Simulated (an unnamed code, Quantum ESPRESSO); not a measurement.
# LiBr (P6_3mc): phonons by linear response, part 3 of 4

Aim: the phonon dispersion of LiBr (P6_3mc), checked by a second program.

Quantum ESPRESSO 7.5; DFT LDA, scalar-relativistic, plane waves, PseudoDojo norm-conserving pseudopotentials.

So far, highest frequency (cm⁻¹): step 7 (dispersion) 411. The relaxed cell has a = 4.042, c = 6.480 Å (conventional setting).

**10. Sum rules set otherwise (asr no)**

Without the rule the raw error of the acoustic modes shows.

File dynmat.in:

```
 &input
    fildyn='x.dyn1',
    asr='no',
    lperm=.true.,
 /
```

On the command line:

```
dynmat.x -in dynmat.in > dynmat.out
```

Numbers of over 12 decimals in the logs are rounded to 6 here.

The log of the run:

```text
[banner, memory and clock lines left out]
Program DYNMAT v.7.5

     Reading Dynamical Matrix from file x.dyn1
     ...Force constants read
     ...epsilon and Z* read
     A direction for q was not specified:TO-LO splitting will be absent

     Polarizability (A^3 units)
     multiply by 0.604706 for Clausius-Mossotti correction
        14.205614   -0.000000    0.000000
         0.000000   14.205614    0.000000
         0.000000   -0.000000   14.524224

     IR activities are in (D/A)^2/amu units

# mode   [cm-1]    [THz]      IR
    1      0.64    0.0192    0.0000
    2      0.95    0.0286    0.0000
    3      0.95    0.0286    0.0000
    4     42.03    1.2600    0.0000
    5     42.03    1.2600    0.0000
    6    116.02    3.4780    0.0000
    7    307.49    9.2182    7.4282
    8    320.31    9.6028    0.0000
    9    320.31    9.6028    0.0000
   10    323.37    9.6945    7.0441
   11    323.37    9.6945    7.0441
   12    359.40   10.7747    0.0000

Electronic dielectric permittivity tensor (relative, adimensional)
         2.946540   -0.000000    0.000000
         0.000000    2.946540    0.000000
         0.000000   -0.000000    2.990197

 ... with zone-center polar mode contributions
         4.513170    0.000000    0.000000
         0.000000    4.513170    0.000000
         0.000000    0.000000    4.817366

 [cm-1]
[end of the log left out, with the tail of the file of modes that dynmat.x writes under the same name]
```

This step gave:

| Item | Value |
| --- | --- |
| largest acoustic frequency at the zone centre before the sum rule | 0.95 cm⁻¹ |
| lowest optical zone-centre mode | 42.03 cm⁻¹ |
| mean static dielectric constant | 4.615 |

Zone-centre frequencies as printed; negative means imaginary. Modes:

| mode | frequency (cm⁻¹) |
| --- | --- |
| 1 | 0.64 |
| 2 | 0.95 |
| 3 | 0.95 |
| 4 | 42.03 |
| 5 | 42.03 |
| 6 | 116 |
| 7 | 307.5 |
| 8 | 320.3 |
| 9 | 320.3 |
| 10 | 323.4 |
| 11 | 323.4 |
| 12 | 359.4 |

Against the first rule no mode moves by more than 1.0 cm⁻¹.

**11. Sum rules set otherwise: a sum rule for molecules or wires on a crystal**

This rule also removes rotations, which suits molecules and not a crystal; it is tried to see the harm.

File dynmat.in:

```
 &input
    fildyn='x.dyn1',
    asr='zero-dim',
    lperm=.true.,
 /
```

On the command line:

```
dynmat.x -in dynmat.in > dynmat.out
```

The log of the run:

```text
[banner, memory and clock lines left out]
Program DYNMAT v.7.5

     Reading Dynamical Matrix from file x.dyn1
     ...Force constants read
     ...epsilon and Z* read
     Acoustic Sum Rule: || Z*(ASR) - Z*(orig)|| =    5.941437E-01
     Acoustic Sum Rule: ||dyn(ASR) - dyn(orig)||=    1.166855E-01
     A direction for q was not specified:TO-LO splitting will be absent

     Polarizability (A^3 units)
     multiply by 0.604706 for Clausius-Mossotti correction
        14.205614   -0.000000    0.000000
         0.000000   14.205614    0.000000
         0.000000   -0.000000   14.524224

     IR activities are in (D/A)^2/amu units

# mode   [cm-1]    [THz]      IR
    1     -0.00   -0.0000    0.0000
    2     -0.00   -0.0000    0.0000
    3     -0.00   -0.0000    0.0000
    4      0.00    0.0000    0.0000
    5      0.00    0.0000    0.0000
    6      0.00    0.0000    0.0000
    7    101.20    3.0340    0.0039
    8    292.46    8.7677    2.7764
    9    307.49    9.2183    7.4346
   10    315.02    9.4442    6.6757
   11    341.54   10.2390    3.9205
   12    347.42   10.4154    0.1006

Electronic dielectric permittivity tensor (relative, adimensional)
         2.946540   -0.000000    0.000000
         0.000000    2.946540    0.000000
         0.000000   -0.000000    2.990197

 ... with zone-center polar mode contributions
         4.511245   -0.000148    0.000000
        -0.000148    4.511074    0.000000
         0.000000    0.000000    4.818917

[end of the log left out, with the tail of the file of modes that dynmat.x writes under the same name]
```

The run ended normally, but on settings that are not sound.

The fault: a sum rule for molecules or wires on a crystal; 3 optical modes are projected out to zero frequency, as if they were rotations.

For a crystal the rule has to be 'simple' or 'crystal'.

Zone-centre frequencies as printed; negative means imaginary. Modes:

| mode | frequency (cm⁻¹) |
| --- | --- |
| 1 | 0 |
| 2 | 0 |
| 3 | 0 |
| 4 | 0 |
| 5 | 0 |
| 6 | 0 |
| 7 | 101.2 |
| 8 | 292.5 |
| 9 | 307.5 |
| 10 | 315 |
| 11 | 341.5 |
| 12 | 347.4 |

**12. Modes along a direction of q (1 0 0)**

A longitudinal polar mode sets up a macroscopic field that stiffens it; the term hangs on the direction from which q goes to zero.

File dynmat.in:

```
 &input
    fildyn='x.dyn1',
    asr='simple',
    q(1)=1.0,
    q(2)=0.0,
    q(3)=0.0,
 /
```

On the command line:

```
dynmat.x -in dynmat.in > dynmat.out
```

The log of the run:

```text
[banner, memory and clock lines left out]
Program DYNMAT v.7.5

     Reading Dynamical Matrix from file x.dyn1
     ...Force constants read
     ...epsilon and Z* read

     Polarizability (A^3 units)
     multiply by 0.604706 for Clausius-Mossotti correction
        14.205614   -0.000000    0.000000
         0.000000   14.205614    0.000000
         0.000000   -0.000000   14.524224

     IR activities are in (D/A)^2/amu units

# mode   [cm-1]    [THz]      IR
    1      0.00    0.0000    0.0000
    2      0.00    0.0000    0.0000
    3      0.00    0.0000    0.0000
    4     42.02    1.2597    0.0000
    5     42.02    1.2597    0.0000
    6    116.01    3.4780    0.0000
    7    307.49    9.2182    7.4346
    8    320.31    9.6025    0.0000
    9    320.31    9.6025    0.0000
   10    323.37    9.6943    7.0574
   11    359.40   10.7747    0.0000
   12    400.34   12.0018    7.0574

[end of the log left out, with the tail of the file of modes that dynmat.x writes under the same name]
```

Read from the output:

| Quantity | Value |
| --- | --- |
| highest mode moved by the LO-TO term | 400.3 cm⁻¹ |

Zone-centre frequencies as printed; negative means imaginary. Modes:

| mode | frequency (cm⁻¹) |
| --- | --- |
| 1 | 0 |
| 2 | 0 |
| 3 | 0 |
| 4 | 42.02 |
| 5 | 42.02 |
| 6 | 116 |
| 7 | 307.5 |
| 8 | 320.3 |
| 9 | 320.3 |
| 10 | 323.4 |
| 11 | 359.4 |
| 12 | 400.3 |

The field moves one mode, from 323 to 400 cm⁻¹; the others stay.

**13. Modes along a direction of q (0 0 1)**

File dynmat.in:

```
 &input
    fildyn='x.dyn1',
    asr='simple',
    q(1)=0.0,
    q(2)=0.0,
    q(3)=1.0,
 /
```

On the command line:

```
dynmat.x -in dynmat.in > dynmat.out
```

The log of the run:

```text
[banner, memory and clock lines left out]
Program DYNMAT v.7.5

     Reading Dynamical Matrix from file x.dyn1
     ...Force constants read
     ...epsilon and Z* read

     Polarizability (A^3 units)
     multiply by 0.604706 for Clausius-Mossotti correction
        14.205614   -0.000000    0.000000
         0.000000   14.205614    0.000000
         0.000000   -0.000000   14.524224

     IR activities are in (D/A)^2/amu units

# mode   [cm-1]    [THz]      IR
    1     -0.00   -0.0000    0.0000
    2     -0.00   -0.0000    0.0000
    3      0.00    0.0000    0.0000
    4     42.02    1.2597    0.0000
    5     42.02    1.2597    0.0000
    6    116.01    3.4780    0.0000
    7    320.31    9.6025    0.0000
    8    320.31    9.6025    0.0000
    9    323.37    9.6943    7.0574
   10    323.37    9.6943    7.0574
   11    359.40   10.7747    0.0000
   12    390.35   11.7023    7.4346

[end of the log left out, with the tail of the file of modes that dynmat.x writes under the same name]
```

Numbers from this step:

```
highest mode moved by the LO-TO term : 390.4 cm⁻¹
```

Zone-centre frequencies as printed; negative means imaginary. Modes:

| mode | frequency (cm⁻¹) |
| --- | --- |
| 1 | 0 |
| 2 | 0 |
| 3 | 0 |
| 4 | 42.02 |
| 5 | 42.02 |
| 6 | 116 |
| 7 | 320.3 |
| 8 | 320.3 |
| 9 | 323.4 |
| 10 | 323.4 |
| 11 | 359.4 |
| 12 | 390.4 |

The field moves one mode, from 308 to 390 cm⁻¹; the others stay.

**14. Modes along a direction of q (1 1 1)**

File dynmat.in:

```
 &input
    fildyn='x.dyn1',
    asr='simple',
    q(1)=1.0,
    q(2)=1.0,
    q(3)=1.0,
 /
```

On the command line:

```
dynmat.x -in dynmat.in > dynmat.out
```

The log of the run:

```text
[banners, grids, parts of the stress and lines that vanish by symmetry left out]
[banner, memory and clock lines left out]
Program DYNMAT v.7.5

     Reading Dynamical Matrix from file x.dyn1
     ...Force constants read
     ...epsilon and Z* read

     Polarizability (A^3 units)
     multiply by 0.604706 for Clausius-Mossotti correction
        14.205614   -0.000000    0.000000
         0.000000   14.205614    0.000000
         0.000000   -0.000000   14.524224

     IR activities are in (D/A)^2/amu units

# mode   [cm-1]    [THz]      IR
    1     -0.00   -0.0000    0.0000
    2      0.00    0.0000    0.0000
[...]
11    359.40   10.7747    0.0000
   12    397.37   11.9129    7.1600

[end of the log left out, with the tail of the file of modes that dynmat.x writes under the same name]
```

Numbers from this step:

```yaml
highest_mode_moved_by_the_lo_to_term: 397.4 cm⁻¹
```

Zone-centre frequencies as printed; negative means imaginary. Modes:

| mode | frequency (cm⁻¹) |
| --- | --- |
| 1 | 0 |
| 2 | 0 |
| 3 | 0 |
| 4 | 42.02 |
| 5 | 42.02 |
| 6 | 116 |
| 7 | 312.4 |
| 8 | 320.3 |
| 9 | 320.3 |
| 10 | 323.4 |
| 11 | 359.4 |
| 12 | 397.4 |

The field moves 2 modes; the highest of them now lies at 397 cm⁻¹, where the highest that moved away lay at 323.

**15. The dispersion under another sum rule (asr all)**

The sum rule corrects the force constants themselves, so it can shift branches at any wavevector, low ones most.

File matdyn.in:

```
 &input
    asr='all',
    flfrc='x.fc',
    flfrq='x.freq',
    flvec='x.modes',
    q_in_band_form=.true.,
    q_in_cryst_coord=.true.,
 /
12
  0.0000000   0.0000000   0.0000000   8  ! GAMMA
  0.5000000   0.0000000   0.0000000   8  ! M
  0.3333333   0.3333333   0.0000000   8  ! K
  0.0000000   0.0000000   0.0000000   8  ! GAMMA
  0.0000000   0.0000000   0.5000000   8  ! A
  0.5000000   0.0000000   0.5000000   8  ! L
  0.3333333   0.3333333   0.5000000   8  ! H
  0.0000000   0.0000000   0.5000000   1  ! A
  0.5000000   0.0000000   0.5000000   8  ! L
  0.5000000   0.0000000   0.0000000   1  ! M
  0.3333333   0.3333333   0.5000000   8  ! H
  0.3333333   0.3333333   0.0000000   1  ! K
```

On the command line:

```
matdyn.x -in matdyn.in > matdyn.out
```

The log of the run:

```text
[banner, memory and clock lines left out]
Program MATDYN v.7.5

 mass for atomic type   1 not given; uses mass from file x.fc
 mass for atomic type   2 not given; uses mass from file x.fc

     WARNING: To use asr = 'all' for infrared-active solids, i.e., solids with nonzero
     Born effective charge, one must set read_lr = .true. in the matdyn.x input. Also,
     the flfrc file must have been constructed with write_lr = .true. in the q2r.x input.
     If the system is infrared inactive and you have nonzero Born effective charge due to
     numerical noise, you can ignore this warning.

 Norm of the difference between old and new effective charges:    0.000000

 Huang before:    1   1   1   2,   residual stress:   5.11492e-11
 Huang before:    1   1   1   3,   residual stress:   0.000000
 Huang before:    1   1   2   2,   residual stress:   9.23221e-09
 Huang before:    1   1   2   3,   residual stress:   0.000000
 Huang before:    1   1   3   3,   residual stress:  -0.063182
 Huang before:    1   2   1   3,   residual stress:  -0.000000
 Huang before:    1   2   2   2,   residual stress:   2.11169e-11
 Huang before:    1   2   2   3,   residual stress:   0.000000
 Huang before:    1   2   3   3,   residual stress:  -1.01038e-10
 Huang before:    1   3   2   2,   residual stress:   0.000000
 Huang before:    1   3   2   3,   residual stress:   8.0688e-12
 Huang before:    1   3   3   3,   residual stress:  -0.000000
 Huang before:    2   2   2   3,   residual stress:   0.000000
 Huang before:    2   2   3   3,   residual stress:  -0.063182
 Huang before:    2   3   3   3,   residual stress:   0.000000

 Norm of the difference between old and new force-constants:   0.041980

   You are using asr="all", please consider citing C. Lin, S. Ponc\'e and N. Marzari, npj Comput Mater 8, 236 (2022).
```

Read from the output:

* lowest frequency on the path: -122.5 cm⁻¹

At the labelled points the branches move by no more than 102.7 cm⁻¹. The log warns that this rule wants the long-range part of the force constants stored apart (write_lr, read_lr) in a polar crystal, which was not done.

(Continued in part 4 of 4.)

[Host names and launcher messages were left out of these logs when they were recorded.]

[Logs are printed without paths, hosts, clocks, repeated set-up lines and the standing remarks that a program may print on its own settings, such as how far it seeks lower states.]

[Hosts, paths, dates, database ids (printed as entryN), source tags and the programs' standing remarks are cut or masked in the printed files.]
